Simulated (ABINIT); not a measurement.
# Cl (Cmce): a self-consistent loop beyond G0W0, cycle by cycle, part 3 of 3

How far does self-consistency move the gap of Cl (Cmce)?

ABINIT 10.8.3; PBE and many-body steps on it, plane waves. Known limits of the many-body steps: not at the basis limit; coarse k mesh.

So far. Step 11 (QSGW, cycle 3): Against the cycle before, the gap moves by +0.150 eV.

## Step 13: Screening, 4×4×2 mesh, 101 bands, screening to 108.8 eV

This step: RPA screening on PBE from quasiparticle energies and orbitals, plane waves, norm-conserving pseudopotentials.

run.abi reads:

```
acell 3*1.0 Angstrom
rprim 
  3.145000000000 -2.250000000000 0.000000000000
  3.145000000000 2.250000000000 0.000000000000
  0.000000000000 0.000000000000 8.210000000000
ntypat 1
znucl 17
natom 4
typat 1 1 1 1
xred 
  0.870000000000 0.130000000000 0.100000000000
  0.630000000000 0.370000000000 0.600000000000
  0.130000000000 0.870000000000 0.900000000000
  0.370000000000 0.630000000000 0.400000000000
pp_dirpath "pseudos"
pseudos "Cl.upf"
ecut 25
ngkpt 4 4 2
nshiftk 1
shiftk 0 0 0
kptopt 1
chksymbreak 0
istwfk *1
occopt 1
irdwfk 1
optdriver 3
nband 101
ecuteps 4
inclvkb 2
awtr 1
symchi 1
irdqps 1
gwcalctyp 28
nqptdm 13
qptdm 
  0.2500000000 0.0000000000 0.0000000000
  0.5000000000 0.0000000000 0.0000000000
  0.2500000000 0.2500000000 0.0000000000
  0.5000000000 0.2500000000 0.0000000000
  -0.2500000000 0.2500000000 0.0000000000
  0.5000000000 0.5000000000 0.0000000000
  0.0000000000 0.0000000000 0.5000000000
  0.2500000000 0.0000000000 0.5000000000
  0.5000000000 0.0000000000 0.5000000000
  0.2500000000 0.2500000000 0.5000000000
  0.5000000000 0.2500000000 0.5000000000
  -0.2500000000 0.2500000000 0.5000000000
  0.5000000000 0.5000000000 0.5000000000
indata_prefix "in"
outdata_prefix "out"
tmpdata_prefix "tmp"
```

mrgscr.stdin reads:

```
2
merged
q0_SCR
out_SCR
1
```

The run is started by

```
$ OMP_NUM_THREADS=1 mpirun -n 8 abinit run.abi > log; mrgscr < mrgscr.stdin
```

Numbers of over 12 decimals in the logs are rounded to 6 here.

Output:

```text
.Version 10.8.3 of ABINIT. v10.8.2 released Aug 2026.

 Symmetries : space group Cm c a (# 64); Bravais oC (1-face-center ortho.)
[... echo of the input left out ...]
== DATASET  1 ==================================================================
-   mpi_nproc: 8, omp_nthreads: 1 (-1 if OMP is not activated)

--- !DatasetInfo
iteration_state: {dtset: 1, }
dimensions: {natom: 4, nkpt: 14, mband: 101, nsppol: 1, nspinor: 1, nspden: 1, mpw: 4726, }
cutoff_energies: {ecut:  25.0, pawecutdg:  -1.0, }
[...]
q-point number  1        q = ( 0.250000, 0.000000, 0.000000) [r.l.u.]
--------------------------------------------------------------------------------
[... chi0 elements left out ...]
  Average fulfillment of the sum rule on Im[epsilon] for q-point    2 :     83.51  [%]

--------------------------------------------------------------------------------
  q-point number  2        q = ( 0.500000, 0.000000, 0.000000) [r.l.u.]
--------------------------------------------------------------------------------
[... chi0 elements left out ...]
  Average fulfillment of the sum rule on Im[epsilon] for q-point    3 :     75.98  [%]

 [... 11 further q-points ...]
```

Run time: 32 s. Hardware: 8 MPI ranks of Arm Neoverse V2, shared host; peak memory 1.9 GiB.

Numbers from this step:

| Item | Value |
| --- | --- |
| plasma frequency | 18.23 eV |
| plane waves in the screening matrix | 299 |

This screening reads the quasiparticle levels of the cycle before.

## Step 14: QSGW, cycle 4

This step: QSGW on PBE, plane waves, norm-conserving pseudopotentials.

run.abi, as its differences from that of step 13:

```diff
@@ -25,12 +25,10 @@
 irdwfk 1
-optdriver 3
+optdriver 4
 nband 101
-ecuteps 4
-inclvkb 2
-awtr 1
-symchi 1
-irdqps 1
 gwcalctyp 28
-nqptdm 13
-qptdm 
+ecutsigx 25
+symsigma 0
+nkptgw 14
+kptgw 
+  0.0000000000 0.0000000000 0.0000000000
   0.2500000000 0.0000000000 0.0000000000
@@ -48,2 +46,22 @@
   0.5000000000 0.5000000000 0.5000000000
+bdgw 
+  5 20
+  5 20
+  5 20
+  5 20
+  5 20
+  5 20
+  5 20
+  5 20
+  5 20
+  5 20
+  5 20
+  5 20
+  5 20
+  5 20
+ecuteps 4
+irdscr 1
+ppmodel 1
+irdqps 1
+rhoqpmix 0.3
 indata_prefix "in"
```

The run is started by

```
$ OMP_NUM_THREADS=1 mpirun -n 8 abinit run.abi > log
```

Output:

```text
.Version 10.8.3 of ABINIT. v10.8.2 released Aug 2026.

 Symmetries : space group Cm c a (# 64); Bravais oC (1-face-center ortho.)
[... echo of the input left out ...]
== DATASET  1 ==================================================================
-   mpi_nproc: 8, omp_nthreads: 1 (-1 if OMP is not activated)

--- !DatasetInfo
iteration_state: {dtset: 1, }
dimensions: {natom: 4, nkpt: 14, mband: 101, nsppol: 1, nspinor: 1, nspden: 1, mpw: 4726, }
cutoff_energies: {ecut:  25.0, pawecutdg:  -1.0, }
[...]
.  kptgw no:  3; Maximum DeltaE = (  -0.013  -0.000) for band index:  6
[...]
.  kptgw no: 13; Maximum DeltaE = (  -0.012  -0.000) for band index:  6
.  kptgw no: 14; Maximum DeltaE = (   0.012  -0.000) for band index:  4

== END DATASET(S) ==============================================================
================================================================================

 -outvars: echo values of variables after computation  --------
           etotal      0.0000000000E+00
            nband         101
             nkpt          14
          spgroup          64
 [... the other variables as echoed above ...]

 Calculation completed.
```

Run time: 2.5 min. Hardware: 8 MPI ranks; peak memory 4.3 GiB; 20 min of CPU time.

This step gave:

| Item | Value |
| --- | --- |
| quasiparticle gap on the mesh | 7.166 eV |
| gap of the density functional on the mesh | 2.469 eV |
| k of the valence top | 0.5, 0, 0.5 |
| k of the conduction bottom | 0.25, 0, 0 |
| least direct quasiparticle gap on the computed points | 7.317 eV |

Against the cycle before, the gap moves by +0.021 eV.

## Step 15: Screening, 4×4×2 mesh, 101 bands, screening to 108.8 eV

This step: RPA screening on PBE, plane waves, norm-conserving pseudopotentials.

run.abi reads:

```
acell 3*1.0 Angstrom
rprim 
  3.145000000000 -2.250000000000 0.000000000000
  3.145000000000 2.250000000000 0.000000000000
  0.000000000000 0.000000000000 8.210000000000
ntypat 1
znucl 17
natom 4
typat 1 1 1 1
xred 
  0.870000000000 0.130000000000 0.100000000000
  0.630000000000 0.370000000000 0.600000000000
  0.130000000000 0.870000000000 0.900000000000
  0.370000000000 0.630000000000 0.400000000000
pp_dirpath "pseudos"
pseudos "Cl.upf"
ecut 25
ngkpt 4 4 2
nshiftk 1
shiftk 0 0 0
kptopt 1
chksymbreak 0
istwfk *1
occopt 1
irdwfk 1
optdriver 3
nband 101
ecuteps 4
inclvkb 2
awtr 1
symchi 1
gwcalctyp 28
mbpt_sciss 4.810 eV
nqptdm 1
qptdm 
  0 0 0
indata_prefix "in"
outdata_prefix "out"
tmpdata_prefix "tmp"
```

Output:

```text
.Version 10.8.3 of ABINIT. v10.8.2 released Aug 2026.

 Symmetries : space group Cm c a (# 64); Bravais oC (1-face-center ortho.)
[... echo of the input left out ...]
== DATASET  1 ==================================================================
-   mpi_nproc: 8, omp_nthreads: 1 (-1 if OMP is not activated)

--- !DatasetInfo
iteration_state: {dtset: 1, }
dimensions: {natom: 4, nkpt: 14, mband: 101, nsppol: 1, nspinor: 1, nspden: 1, mpw: 4726, }
cutoff_energies: {ecut:  25.0, pawecutdg:  -1.0, }
[...]
[... chi0 elements left out ...]
 For q-point:  0.000010 0.000020 0.000030
  dielectric constant =   2.1365
  dielectric constant without local fields =   2.4949

  Average fulfillment of the sum rule on Im[epsilon] for q-point    1 :     85.38  [%]
[... wings left out ...]
== END DATASET(S) ==============================================================
================================================================================

 -outvars: echo values of variables after computation  --------
           etotal      0.0000000000E+00
            nband         101
             nkpt          14
          spgroup          64
 [... the other variables as echoed above ...]

 Calculation completed.
```

Run time: 8.8 s. Hardware: 8 MPI ranks; peak memory 1.7 GiB; 69 s of CPU time.

Numbers from this step:

```
ε∞ with local fields, on this mesh, along the program's q direction : 2.136
the same without local fields                                       : 2.495
plasma frequency                                                    : 18.23 eV
plane waves in the screening matrix                                 : 299
```

This screening uses the functional's bands under a rigid shift, the mean opening of the cycle before.

## Step 16: Screening, 4×4×2 mesh, 101 bands, screening to 108.8 eV

This step: RPA screening on PBE from quasiparticle energies and orbitals, plane waves, norm-conserving pseudopotentials.

run.abi, as its differences from that of step 15:

```diff
@@ -31,7 +31,19 @@
 symchi 1
+irdqps 1
 gwcalctyp 28
-mbpt_sciss 4.810 eV
-nqptdm 1
+nqptdm 13
 qptdm 
-  0 0 0
+  0.2500000000 0.0000000000 0.0000000000
+  0.5000000000 0.0000000000 0.0000000000
+  0.2500000000 0.2500000000 0.0000000000
+  0.5000000000 0.2500000000 0.0000000000
+  -0.2500000000 0.2500000000 0.0000000000
+  0.5000000000 0.5000000000 0.0000000000
+  0.0000000000 0.0000000000 0.5000000000
+  0.2500000000 0.0000000000 0.5000000000
+  0.5000000000 0.0000000000 0.5000000000
+  0.2500000000 0.2500000000 0.5000000000
+  0.5000000000 0.2500000000 0.5000000000
+  -0.2500000000 0.2500000000 0.5000000000
+  0.5000000000 0.5000000000 0.5000000000
 indata_prefix "in"
```

mrgscr.stdin is that of step 13.

The run is started by

```
$ OMP_NUM_THREADS=1 mpirun -n 8 abinit run.abi > log; mrgscr < mrgscr.stdin
```

Output:

```text
.Version 10.8.3 of ABINIT. v10.8.2 released Aug 2026.

 Symmetries : space group Cm c a (# 64); Bravais oC (1-face-center ortho.)
[... echo of the input left out ...]
== DATASET  1 ==================================================================
-   mpi_nproc: 8, omp_nthreads: 1 (-1 if OMP is not activated)

--- !DatasetInfo
iteration_state: {dtset: 1, }
dimensions: {natom: 4, nkpt: 14, mband: 101, nsppol: 1, nspinor: 1, nspden: 1, mpw: 4726, }
cutoff_energies: {ecut:  25.0, pawecutdg:  -1.0, }
[...]
q-point number  1        q = ( 0.250000, 0.000000, 0.000000) [r.l.u.]
--------------------------------------------------------------------------------
[... chi0 elements left out ...]
  Average fulfillment of the sum rule on Im[epsilon] for q-point    2 :     83.57  [%]

--------------------------------------------------------------------------------
  q-point number  2        q = ( 0.500000, 0.000000, 0.000000) [r.l.u.]
--------------------------------------------------------------------------------
[... chi0 elements left out ...]
  Average fulfillment of the sum rule on Im[epsilon] for q-point    3 :     76.02  [%]

 [... 11 further q-points ...]
```

Elapsed: 28 s, on 8 MPI ranks; peak memory 1.9 GiB.

Numbers from this step:

```
plasma frequency                    : 18.23 eV
plane waves in the screening matrix : 299
```

This screening reads the quasiparticle levels of the cycle before.

## Step 17: QSGW, cycle 5

This step: QSGW on PBE, plane waves, norm-conserving pseudopotentials.

run.abi, as its differences from that of step 16:

```diff
@@ -25,12 +25,10 @@
 irdwfk 1
-optdriver 3
+optdriver 4
 nband 101
-ecuteps 4
-inclvkb 2
-awtr 1
-symchi 1
-irdqps 1
 gwcalctyp 28
-nqptdm 13
-qptdm 
+ecutsigx 25
+symsigma 0
+nkptgw 14
+kptgw 
+  0.0000000000 0.0000000000 0.0000000000
   0.2500000000 0.0000000000 0.0000000000
@@ -48,2 +46,22 @@
   0.5000000000 0.5000000000 0.5000000000
+bdgw 
+  5 20
+  5 20
+  5 20
+  5 20
+  5 20
+  5 20
+  5 20
+  5 20
+  5 20
+  5 20
+  5 20
+  5 20
+  5 20
+  5 20
+ecuteps 4
+irdscr 1
+ppmodel 1
+irdqps 1
+rhoqpmix 0.3
 indata_prefix "in"
```

The run is started by

```
$ OMP_NUM_THREADS=1 mpirun -n 8 abinit run.abi > log
```

Output:

```text
.Version 10.8.3 of ABINIT. v10.8.2 released Aug 2026.

 Symmetries : space group Cm c a (# 64); Bravais oC (1-face-center ortho.)
[... echo of the input left out ...]
== DATASET  1 ==================================================================
-   mpi_nproc: 8, omp_nthreads: 1 (-1 if OMP is not activated)

--- !DatasetInfo
iteration_state: {dtset: 1, }
dimensions: {natom: 4, nkpt: 14, mband: 101, nsppol: 1, nspinor: 1, nspden: 1, mpw: 4726, }
cutoff_energies: {ecut:  25.0, pawecutdg:  -1.0, }
[...]
.  kptgw no:  3; Maximum DeltaE = (   0.001   0.000) for band index: 10
[...]
.  kptgw no: 13; Maximum DeltaE = (   0.000   0.000) for band index: 10
.  kptgw no: 14; Maximum DeltaE = (  -0.001  -0.001) for band index:  8

== END DATASET(S) ==============================================================
================================================================================

 -outvars: echo values of variables after computation  --------
           etotal      0.0000000000E+00
            nband         101
             nkpt          14
          spgroup          64
 [... the other variables as echoed above ...]

 Calculation completed.
```

Run time: 2.5 min. Hardware: 8 MPI ranks; peak memory 4.3 GiB; 20 min of CPU time.

This step gave:

| Item | Value |
| --- | --- |
| quasiparticle gap on the mesh | 7.165 eV |
| gap of the density functional on the mesh | 2.469 eV |
| k of the valence top | 0.5, 0, 0.5 |
| k of the conduction bottom | 0.25, 0, 0 |
| least direct quasiparticle gap on the computed points | 7.318 eV |

Against the cycle before, the gap moves by −0.001 eV.

## Step 18: The runs together

Times are wall times on 8 MPI ranks of Arm Neoverse V2, shared host, good to a factor of about two. A run's time includes the screening step that it read.

| run | mesh | bands | screening cutoff (eV) | DFT gap (eV) | gap on the mesh (eV) | direct (eV) | ε∞ used | time |
| --- | --- | --- | --- | --- | --- | --- | --- | --- |
| G0W0 | 4×4×2 | 101 | 108.8 | 2.469 | 5.637 | 5.688 | 2.82 | 40 s |
| QSGW, cycle 1 | 4×4×2 | 101 | 108.8 | 2.469 | 6.317 | 6.508 | 2.82 | 3 min |
| QSGW, cycle 2 | 4×4×2 | 101 | 108.8 | 2.469 | 6.995 | 7.150 | 2.20 | 3.1 min |
| QSGW, cycle 3 | 4×4×2 | 101 | 108.8 | 2.469 | 7.145 | 7.293 | 2.15 | 3.2 min |
| QSGW, cycle 4 | 4×4×2 | 101 | 108.8 | 2.469 | 7.166 | 7.317 | 2.14 | 3.2 min |
| QSGW, cycle 5 | 4×4×2 | 101 | 108.8 | 2.469 | 7.165 | 7.318 | 2.14 | 3.1 min |

## Step 19: What came out

| Item | Value |
| --- | --- |
| G0W0 | 5.637 eV |
| QSGW, cycle 1 | 6.317 eV |
| QSGW, cycle 2 | 6.995 eV |
| QSGW, cycle 3 | 7.145 eV |
| QSGW, cycle 4 | 7.166 eV |
| QSGW, cycle 5 | 7.165 eV |
| known limits | not at the basis limit; coarse k mesh |

In words: Only the bands that the input lists are updated; the others, empty or deep, keep the functional's energies or take a rigid shift. QSGW ends at 7.17 eV, +1.53 eV from G0W0, after 5 cycles that took 15 min beside the first screening; the last moved the gap by 0.001 eV. Bands and cutoff are finite, so the gap is not at the basis limit. The miss can reach some tenths of an eV and take either sign; the mesh is an error of its own. The 4×4×2 mesh is coarse for this cell, which bears on the long-range parts of exchange and screening. In the updated screening the q = 0 part is built from Kohn-Sham bands under a rigid shift, the other q from the quasiparticle levels.

[Paths, hosts, dates, memory and timing lines, banners, echoed tables and standing remarks are left out of the program output.]

[Logs are printed without paths, hosts, clocks, repeated set-up lines and the standing remarks that a program may print on its own settings, such as how far it seeks lower states.]

[Runs of the session that timed out or met a known fault of the program may be left out.]

[Hosts, paths, dates, database ids (printed as entryN), source tags and the programs' standing remarks are cut or masked in the printed files.]

[G0W0 gaps are taken among the corrected bands and points alone; a level outside them can change the order at an edge.]

[Where the unnamed code stands beside ABINIT at settings called matched, ABINIT's density can come from a denser mesh and the files from another edition; pairs whose starting gaps differed by over 0.03 eV were left out, so agreement reads better than it is.]
